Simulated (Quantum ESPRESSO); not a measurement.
# CdTe (F-43m): functionals and potentials for phonons, part 3 of 4

Aim: how far do the phonons of CdTe (F-43m) hang on the functional and the potentials?

Quantum ESPRESSO 7.5; DFT LDA, scalar-relativistic, plane waves, GBRV ultrasoft pseudopotentials.

So far, highest optical zone-centre mode (no LO-TO term) (cm⁻¹): step 6 (zone-centre analysis) 152.

### 9. Relaxing the cell and atoms, PBE, GBRV ultrasoft

Level of this step: DFT PBE, scalar-relativistic, plane waves, GBRV ultrasoft pseudopotentials (Quantum ESPRESSO).

Input file relax.in:

```
&control
   calculation = 'vc-relax'
   prefix = 'x'
   outdir = './tmp'
   pseudo_dir = './pseudo'
   tprnfor = .true.
   tstress = .true.
   forc_conv_thr = 2.0d-05
   etot_conv_thr = 1.0d-07
   nstep = 40
/
&system
   ibrav = 0
   nat = 2
   ntyp = 2
   ecutwfc = 48
   ecutrho = 288.0
   occupations = 'fixed'
   nbnd = 11
/
&electrons
   conv_thr = 1.0d-11
   mixing_beta = 0.7
   electron_maxstep = 100
/
&ions
/
&cell
   press_conv_thr = 0.2
/
ATOMIC_SPECIES
 Cd    112.4140  Cd.upf
 Te    127.6000  Te.upf
CELL_PARAMETERS angstrom
     0.000000000    3.314368543    3.314368543
     3.314368543    0.000000000    3.314368543
     3.314368543    3.314368543    0.000000000
ATOMIC_POSITIONS crystal
 Cd     0.000000000   0.000000000   0.000000000
 Te     0.250000000   0.250000000   0.250000000
K_POINTS automatic
 6 6 6 0 0 0
```

The run is started by

```bash
$ OMP_NUM_THREADS=1 mpirun -n 4 pw.x -nk 4 -in relax.in > relax.out
```

The log of the run:

```text
[banners, grids, parts of the stress and lines that vanish by symmetry left out]
[banner, memory and clock lines left out]
Program PWSCF v.7.5

[...]
kinetic-energy cutoff     =      48.0000  Ry
     charge density cutoff     =     288.0000  Ry
     scf convergence threshold =      1.0E-11
[...]
energy convergence thresh.=      1.0E-07
     force convergence thresh. =      2.0E-05
     press convergence thresh. =      2.0E-01
     Exchange-correlation= SLA  PW   PBE  PBE
                           (   1   4   3   4   0   0   0)
[...]
24 Sym. Ops. (no inversion) found
[...]
number of k points=    16
[...]
End of self-consistent calculation
[...]
highest occupied, lowest unoccupied level (ev):     4.3957    4.9577
!    total energy              =    -141.29045648 Ry
[...]
convergence has been achieved in  11 iterations
[...]
kinetic-energy cutoff     =      48.0000  Ry
     charge density cutoff     =     288.0000  Ry
     scf convergence threshold =      1.0E-13
[...]
press convergence thresh. =      2.0E-01
     Exchange-correlation= SLA  PW   PBE  PBE
                           (   1   4   3   4   0   0   0)
[...]
24 Sym. Ops. (no inversion) found
[...]
number of k points=    16
[...]
End of self-consistent calculation
[...]
highest occupied, lowest unoccupied level (ev):     4.4382    5.0115
!    total energy              =    -141.29043840 Ry
[...]
convergence has been achieved in  18 iterations
[...]
atom    1 type  1   force =     0.00000000   -0.00000000   -0.00000000
     atom    2 type  2   force =     0.00000000    0.00000000    0.00000000
     Total force =     0.000000     Total SCF correction =     0.000000
[...]
total   stress  (Ry/bohr**3)                   (kbar)     P=        0.10
[...]
XML data file, charge density, pseudopotentials, collected wavefunctions
```

Wall time 52 s (4 MPI ranks of AMD EPYC (Zen 3), shared host); 3.2 min of CPU time.

The steps of the relaxation:

```tsv
step	energy less that of the first step (eV)	largest force (eV/Å)	pressure (GPa)	volume (Å³)
1	0.0000	0.0000	-0.13	72.82
2	0.0000	0.0000	-0.11	72.77
3	-0.0001	0.0000	-0.07	72.70
4	-0.0001	0.0000	-0.02	72.59
5	-0.0001	0.0000	0.00	72.54
6	-0.0001	0.0000	0.00	72.54
7	0.0002	0.0000	0.01	72.54
```

```tsv
conventional cell, symmetrised	before	after	change
a (Å)	6.629	6.620	-0.1 %
b (Å)	6.629	6.620	-0.1 %
c (Å)	6.629	6.620	-0.1 %
volume (Å³/atom)	36.41	36.27	-0.4 %
```

The relaxed structure:

```cif
data_structure
_symmetry_space_group_name_H-M 'P 1'
_symmetry_Int_Tables_number 1
_cell_length_a 4.6812
_cell_length_b 4.6812
_cell_length_c 4.6812
_cell_angle_alpha 60.000
_cell_angle_beta 60.000
_cell_angle_gamma 60.000
_cell_volume 72.54
loop_
_atom_site_label
_atom_site_type_symbol
_atom_site_fract_x
_atom_site_fract_y
_atom_site_fract_z
_atom_site_occupancy
Cd1 Cd 0.00000 0.00000 0.00000 1
Te2 Te 0.25000 0.25000 0.25000 1
```

Read from the output:

* volume per atom: 36.27 Å³
* pressure: 0.01 GPa
* gap on the k-mesh: 0.5733 eV

The volume changes by -0.4 % from the cell with which this run began.

### 10. Self-consistent run for the response, PBE, GBRV ultrasoft

Input file scf.in:

```
&control
   calculation = 'scf'
   prefix = 'x'
   outdir = './tmp'
   pseudo_dir = './pseudo'
   tprnfor = .true.
   tstress = .true.
/
&system
   ibrav = 0
   nat = 2
   ntyp = 2
   ecutwfc = 40.0
   ecutrho = 240.0
   occupations = 'fixed'
   nbnd = 11
/
&electrons
   conv_thr = 1.0d-12
   mixing_beta = 0.7
   electron_maxstep = 100
/
ATOMIC_SPECIES
 Cd    112.4140  Cd.upf
 Te    127.6000  Te.upf
CELL_PARAMETERS angstrom
     0.000000000    3.310092585    3.310092585
     3.310092585    0.000000000    3.310092585
     3.310092585    3.310092585    0.000000000
ATOMIC_POSITIONS crystal
 Cd     0.000000000   0.000000000   0.000000000
 Te     0.250000000   0.250000000   0.250000000
K_POINTS automatic
 8 8 8 0 0 0
```

The run is started by

```bash
$ OMP_NUM_THREADS=1 mpirun -n 4 pw.x -nk 4 -in scf.in > scf.out
```

The log of the run:

```text
[banners, grids, parts of the stress and lines that vanish by symmetry left out]
[banner, memory and clock lines left out]
Program PWSCF v.7.5

[...]
kinetic-energy cutoff     =      40.0000  Ry
     charge density cutoff     =     240.0000  Ry
     scf convergence threshold =      1.0E-12
[...]
Exchange-correlation= SLA  PW   PBE  PBE
                           (   1   4   3   4   0   0   0)
[...]
24 Sym. Ops. (no inversion) found
[...]
number of k points=    29
[...]
End of self-consistent calculation
[...]
highest occupied, lowest unoccupied level (ev):     4.4349    5.0099
!    total energy              =    -141.29033656 Ry
[...]
convergence has been achieved in  14 iterations
[...]
atom    1 type  1   force =     0.00000000    0.00000000   -0.00000000
     atom    2 type  2   force =     0.00000000   -0.00000000   -0.00000000
     Total force =     0.000000     Total SCF correction =     0.000000
[...]
total   stress  (Ry/bohr**3)                   (kbar)     P=        0.15
[...]
XML data file, charge density, pseudopotentials, collected wavefunctions
```

Elapsed: 18 s, on 4 MPI ranks.

Read from the output:

| Quantity | Value |
| --- | --- |
| pressure | 0.015 GPa |
| gap on the k-mesh | 0.5750 eV |

### 11. Zone-centre response, PBE, GBRV ultrasoft

It starts from a fresh copy of the ground state of step 10.

Input file ph.in:

```
phonons
&inputph
   prefix = 'x'
   outdir = './tmp'
   fildyn = 'g.dyn'
   tr2_ph = 1.0d-18
   epsil = .true.
/
0.000000000000 0.000000000000 0.000000000000
```

The run is started by

```bash
$ OMP_NUM_THREADS=1 mpirun -n 4 ph.x -nk 4 -in ph.in > ph.out
```

The log of the run:

```text
[banners, grids, parts of the stress and lines that vanish by symmetry left out]
[banner, memory and clock lines left out]
Program PHONON v.7.5

[...]
Exchange-correlation= PBE
                           (   1   4   3   4   0   0   0)
[...]
kinetic-energy cut-off    =      40.0000  Ry
     charge density cut-off    =     240.0000  Ry
     convergence threshold     =      1.0E-18
[...]
Exchange-correlation= PBE
                           (   1   4   3   4   0   0   0)
[...]
q = (   0.0000000   0.0000000   0.0000000 )
     25 Sym.Ops. (with q -> -q+G )
     G cutoff =  475.7289  (  30731 G-vectors)     FFT grid: ( 45, 45, 45)
     G cutoff =  317.1526  (  16625 G-vectors)  smooth grid: ( 36, 36, 36)
     number of k points=    29
[...]
Mode symmetry, T_d (-43m)  point group:
[...]
Dielectric constant
[...]
End of electric fields calculation
          Dielectric constant in cartesian axis
[...]
Ey  (        0.00000        2.36033       -0.00000 )
      Ez  (       -0.00000        0.00000        2.36033 )
           atom    2  Te    Mean Z*:       -2.40711
      Ex  (       -2.40711        0.00000        0.00000 )
      Ey  (        0.00000       -2.40711        0.00000 )
      Ez  (        0.00000        0.00000       -2.40711 )
          Effective charges Sum: Mean:       -0.04678
[...]
Effective charges (d Force / dE) in cartesian axis with asr applied:
           atom    1  Cd    Mean Z*:        2.38372
[...]
atom    2  Te    Mean Z*:       -2.38372
[...]
q = (    0.000000000   0.000000000   0.000000000 )
[...]
freq (    1) =      -0.021233 [THz] =      -0.708259 [cm-1]
     freq (    2) =      -0.021233 [THz] =      -0.708259 [cm-1]
     freq (    3) =      -0.021233 [THz] =      -0.708259 [cm-1]
     freq (    4) =       3.990657 [THz] =     133.113985 [cm-1]
     freq (    5) =       3.990657 [THz] =     133.113985 [cm-1]
     freq (    6) =       3.990657 [THz] =     133.113985 [cm-1]
[...]
Mode symmetry, T_d (-43m)  point group:
     freq (   1-   3) =         -0.7  [cm-1]   --> T_2  G_15 P_4   I+R
     freq (   4-   6) =        133.1  [cm-1]   --> T_2  G_15 P_4   I+R
```

It took 3.3 min on 4 MPI ranks.

Numbers from this step:

- miss of the charge sum rule: 0.04678 e
- largest acoustic frequency at the zone centre before the sum rule: -0.71 cm⁻¹
- highest optical zone-centre mode (no LO-TO term): 133.1 cm⁻¹
- lowest optical zone-centre mode: 133.1 cm⁻¹
- mean high-frequency dielectric constant: 11.28
- largest Born charge in size (third of the trace): 2.407 e

Born charge (rows field, columns displacement), before the sum rule (e), principal values of the symmetric part by kind of site:

```tsv
atom	atoms with these values	low	middle	high	mean
Cd1	1	2.36	2.36	2.36	2.36
Te2	1	-2.41	-2.41	-2.41	-2.41
```

In full for Te2:

```
-2.41  0.00  0.00
 0.00 -2.41  0.00
 0.00  0.00 -2.41
```

The acoustic modes at Γ come out as far as 0.7 cm⁻¹ from zero, where they should vanish, a small numerical error; the Born charges miss their sum rule by 0.047 e, which is fair.

### 12. Zone-centre analysis, PBE, GBRV ultrasoft

Input file dynmat.in:

```
&input
   fildyn = 'g.dyn'
   asr = 'simple'
   fileig = 'dynmat.eig'
   lperm = .true.
/
```

The run is started by

```bash
$ dynmat.x -in dynmat.in > dynmat.out
```

The log of the run:

```text
[banners, grids, parts of the stress and lines that vanish by symmetry left out]
[banner, memory and clock lines left out]
Program DYNMAT v.7.5

     Reading Dynamical Matrix from file g.dyn
     ...Force constants read
     ...epsilon and Z* read
     A direction for q was not specified:TO-LO splitting will be absent

     Polarizability (A^3 units)
     multiply by 0.225875 for Clausius-Mossotti correction
        59.347950    0.000000   -0.000000
         0.000000   59.347950    0.000000
[...]
IR activities are in (D/A)^2/amu units

# mode   [cm-1]    [THz]      IR
    1     -0.00   -0.0000    0.0000
    2     -0.00   -0.0000    0.0000
    3     -0.00   -0.0000    0.0000
    4    133.12    3.9907    2.1935
    5    133.12    3.9907    2.1935
    6    133.12    3.9907    2.1935

Electronic dielectric permittivity tensor (relative, adimensional)
[...]
... with zone-center polar mode contributions
[...]
0.000000   14.921606    0.000000
         0.000000    0.000000   14.921606
```

Wall time 0.92 s (1 thread).

Read from the output:

* mean static dielectric constant: 14.92

Unit eigenvectors of the mass-weighted matrix after the sum rule; no LO-TO term. The modes at Γ (shares of kinetic energy by element, %):

```tsv
mode	frequency (cm⁻¹)	symmetry	Cd %	Te %
1	0.0	acoustic	47	53
2	0.0	acoustic	47	53
3	0.0	acoustic	47	53
4	133.1	T2	53	47
5	133.1	T2	53	47
6	133.1	T2	53	47
```

With PBE and GBRV ultrasoft the highest optical mode lies at 133 cm⁻¹, -12.2 % from the first level, in a cell 9.9 % larger.

### 13. Check by a frozen phonon, PBE, GBRV ultrasoft

The atoms are moved along one mode, by 0.015 Å at most in any Cartesian component, and the restoring forces give its frequency without the response code: a check of the response kernel of this functional.

frozen.in, as its differences from scf.in of step 10:

```diff
@@ -6,3 +6,2 @@
    tprnfor = .true.
-   tstress = .true.
 /
@@ -18,3 +17,3 @@
 &electrons
-   conv_thr = 1.0d-12
+   conv_thr = 1.0d-11
    mixing_beta = 0.7
@@ -30,4 +29,4 @@
 ATOMIC_POSITIONS crystal
- Cd     0.000000000   0.000000000   0.000000000
- Te     0.250000000   0.250000000   0.250000000
+ Cd    -0.002265798   0.002265798   0.002265798
+ Te     0.251996314   0.248003686   0.248003686
 K_POINTS automatic
```

The run is started by

```bash
$ OMP_NUM_THREADS=1 mpirun -n 4 pw.x -nk 4 -in frozen.in > frozen.out
```

The log of the run:

```text
[banners, grids, parts of the stress and lines that vanish by symmetry left out]
[banner, memory and clock lines left out]
Program PWSCF v.7.5

     Message from routine setup:
     using ibrav=0 with symmetry is DISCOURAGED, use correct ibrav instead

     G-vector sticks info

     bravais-lattice index     =            0
     lattice parameter (alat)  =       8.8461  a.u.
     unit-cell volume          =     489.4936 (a.u.)^3
     number of atoms/cell      =            2
     number of atomic types    =            2
     number of electrons       =        18.00
     number of Kohn-Sham states=           11
     kinetic-energy cutoff     =      40.0000  Ry
     charge density cutoff     =     240.0000  Ry
     scf convergence threshold =      1.0E-11
     mixing beta               =       0.7000
     number of iterations used =            8  plain     mixing
     Exchange-correlation= SLA  PW   PBE  PBE
                           (   1   4   3   4   0   0   0)

     celldm(1)=   8.846144  celldm(2)=   0.000000  celldm(3)=   0.000000
     celldm(4)=   0.000000  celldm(5)=   0.000000  celldm(6)=   0.000000

     crystal axes: (cart. coord. in units of alat)
               a(1) = (   0.000000   0.707107   0.707107 )
               a(2) = (   0.707107   0.000000   0.707107 )
               a(3) = (   0.707107   0.707107   0.000000 )

     reciprocal axes: (cart. coord. in units 2 pi/alat)
               b(1) = ( -0.707107  0.707107  0.707107 )
               b(2) = (  0.707107 -0.707107  0.707107 )
               b(3) = (  0.707107  0.707107 -0.707107 )

     PseudoPot. # 1 for Cd read from file:
     ./pseudo/Cd.upf
     Pseudo is Ultrasoft + core correction, Zval = 12.0
     Using radial grid of  889 points,  6 beta functions with:
                l(1) =   0
                l(2) =   0
                l(3) =   1
                l(4) =   1
                l(5) =   2
                l(6) =   2
     Q(r) pseudized with  6 coefficients,  rinner =    1.000   1.000   1.000
                                                       1.000   1.000

     PseudoPot. # 2 for Te read from file:
     ./pseudo/Te.upf
     Pseudo is Ultrasoft + core correction, Zval =  6.0
     Using radial grid of  891 points,  5 beta functions with:
                l(1) =   0
                l(2) =   0
                l(3) =   1
                l(4) =   1
                l(5) =   2
     Q(r) pseudized with  6 coefficients,  rinner =    1.800   1.800   1.800
                                                       1.800   1.800

     atomic species   valence    mass     pseudopotential
     Cd               12.00   112.41400     Cd( 1.00)
     Te                6.00   127.60000     Te( 1.00)

      4 Sym. Ops. (no inversion) found

   Cartesian axes

     site n.     atom                  positions (alat units)
         1        Cd     tau(   1) = (   0.0032043  -0.0000000   0.0000000  )
         2        Te     tau(   2) = (   0.3507302   0.3535534   0.3535534  )

     number of k points=    95
                       cart. coord. in units 2pi/alat
        k(    1) = (   0.0000000   0.0000000   0.0000000), wk =   0.0039062
        k(    2) = (   0.0883883   0.0883883  -0.0883883), wk =   0.0156250
        k(    3) = (   0.1767767   0.1767767  -0.1767767), wk =   0.0156250
        [... further k-points left out ...]

     Dense  grid:    30731 G-vectors     FFT dimensions: (  45,  45,  45)

     Smooth grid:    16625 G-vectors     FFT dimensions: (  36,  36,  36)

     Initial potential from superposition of free atoms

     starting charge      17.4997, renormalised to      18.0000

     negative rho (up, down):  2.327E-02 0.000E+00
     Starting wfcs are   13 randomized atomic wfcs

     per-process dynamical memory:    36.4 Mb

     Self-consistent Calculation

     iteration #  1     ecut=    40.00 Ry     beta= 0.70
     Davidson diagonalization with overlap
     ethr =  1.00E-02,  avg # of iterations =  2.3

     Threshold (ethr) on eigenvalues was too large:
     Diagonalizing with lowered threshold

     Davidson diagonalization with overlap
     ethr =  4.27E-04,  avg # of iterations =  2.0

     negative rho (up, down):  2.240E-02 0.000E+00

     total energy              =    -141.25467920 Ry
     estimated scf accuracy    <       0.07904377 Ry

     iteration #  2     ecut=    40.00 Ry     beta= 0.70
     Davidson diagonalization with overlap
     ethr =  4.39E-04,  avg # of iterations =  2.0

     negative rho (up, down):  2.302E-02 0.000E+00

     total energy              =    -141.28272544 Ry
     estimated scf accuracy    <       0.03920719 Ry

     iteration #  3     ecut=    40.00 Ry     beta= 0.70
     Davidson diagonalization with overlap
     ethr =  2.18E-04,  avg # of iterations =  2.0

     negative rho (up, down):  2.322E-02 0.000E+00

     total energy              =    -141.28995632 Ry
     estimated scf accuracy    <       0.00050710 Ry

     iteration #  4     ecut=    40.00 Ry     beta= 0.70
     Davidson diagonalization with overlap
     ethr =  2.82E-06,  avg # of iterations =  7.1

     negative rho (up, down):  2.321E-02 0.000E+00

     total energy              =    -141.29018015 Ry
     estimated scf accuracy    <       0.00022747 Ry

     iteration #  5     ecut=    40.00 Ry     beta= 0.70
     Davidson diagonalization with overlap
     ethr =  1.26E-06,  avg # of iterations =  2.3

     negative rho (up, down):  2.322E-02 0.000E+00

     total energy              =    -141.29021115 Ry
     estimated scf accuracy    <       0.00000953 Ry

     iteration #  6     ecut=    40.00 Ry     beta= 0.70
     Davidson diagonalization with overlap
     ethr =  5.29E-08,  avg # of iterations =  5.0

     negative rho (up, down):  2.323E-02 0.000E+00

     total energy              =    -141.29022030 Ry
     estimated scf accuracy    <       0.00001286 Ry

     iteration #  7     ecut=    40.00 Ry     beta= 0.70
     Davidson diagonalization with overlap
     ethr =  5.29E-08,  avg # of iterations =  2.0

     negative rho (up, down):  2.324E-02 0.000E+00

     total energy              =    -141.29022237 Ry
     estimated scf accuracy    <       0.00000043 Ry

     iteration #  8     ecut=    40.00 Ry     beta= 0.70
     Davidson diagonalization with overlap
     ethr =  2.41E-09,  avg # of iterations =  4.5

     negative rho (up, down):  2.324E-02 0.000E+00

     total energy              =    -141.29022262 Ry
     estimated scf accuracy    <          8.3E-09 Ry

     iteration #  9     ecut=    40.00 Ry     beta= 0.70
     Davidson diagonalization with overlap
     ethr =  4.60E-11,  avg # of iterations =  7.1

     negative rho (up, down):  2.324E-02 0.000E+00

     total energy              =    -141.29022264 Ry
     estimated scf accuracy    <       0.00000001 Ry

     iteration # 10     ecut=    40.00 Ry     beta= 0.70
     Davidson diagonalization with overlap
     ethr =  4.60E-11,  avg # of iterations =  1.7

     negative rho (up, down):  2.324E-02 0.000E+00

     total energy              =    -141.29022264 Ry
     estimated scf accuracy    <          2.8E-09 Ry

     iteration # 11     ecut=    40.00 Ry     beta= 0.70
     Davidson diagonalization with overlap
     ethr =  1.56E-11,  avg # of iterations =  2.0

     negative rho (up, down):  2.324E-02 0.000E+00

     total energy              =    -141.29022264 Ry
     estimated scf accuracy    <          1.3E-11 Ry

     iteration # 12     ecut=    40.00 Ry     beta= 0.70
     Davidson diagonalization with overlap
     ethr =  1.00E-13,  avg # of iterations =  8.3

     negative rho (up, down):  2.324E-02 0.000E+00

     End of self-consistent calculation

          k = 0.0000 0.0000 0.0000 (  2085 PWs)   bands (ev):

    -6.4141  -3.6311  -3.6206  -3.6110  -3.4041  -3.4039   4.4107   4.4352
     4.4572   5.0105   9.0147

          k = 0.0884 0.0884-0.0884 (  2091 PWs)   bands (ev):

    -6.3637  -3.6217  -3.6097  -3.5710  -3.4044  -3.4040   3.2659   4.2892
     4.3257   5.8999   8.9859

     [... levels at further k-points left out ...]

     highest occupied, lowest unoccupied level (ev):     4.4572    5.0105

!    total energy              =    -141.29022264 Ry
     estimated scf accuracy    <          2.0E-12 Ry

     The total energy is the sum of the following terms:
     one-electron contribution =     -48.96236002 Ry
     hartree contribution      =      36.67338940 Ry
     xc contribution           =     -53.80487212 Ry
     ewald contribution        =     -75.19637989 Ry

     convergence has been achieved in  12 iterations

     negative rho (up, down):  2.324E-02 0.000E+00

     Forces acting on atoms (cartesian axes, Ry/au):

     atom    1 type  1   force =    -0.00427291    0.00000000   -0.00000000
     atom    2 type  2   force =     0.00427291   -0.00000000    0.00000000

     Total force =     0.006043     Total SCF correction =     0.000002

     XML data file, charge density, pseudopotentials, collected wavefunctions
```

It took 28 s on 4 MPI ranks.

Numbers from this step:

```yaml
gap_on_the_k_mesh: 0.5533 eV
frequency_from_the_forces: 133.1 cm⁻¹
frequency_from_linear_response: 133.1 cm⁻¹
```

The forces give 133.1 cm⁻¹ against 133.1 cm⁻¹ from linear response after the sum rule.

[end of part 3 of 4]

[Host names and launcher messages were left out of these logs when they were recorded.]

[Logs are printed without paths, hosts, clocks, repeated set-up lines and the standing remarks that a program may print on its own settings, such as how far it seeks lower states.]

[Hosts, paths, dates, database ids (printed as entryN), source tags and the programs' standing remarks are cut or masked in the printed files.]
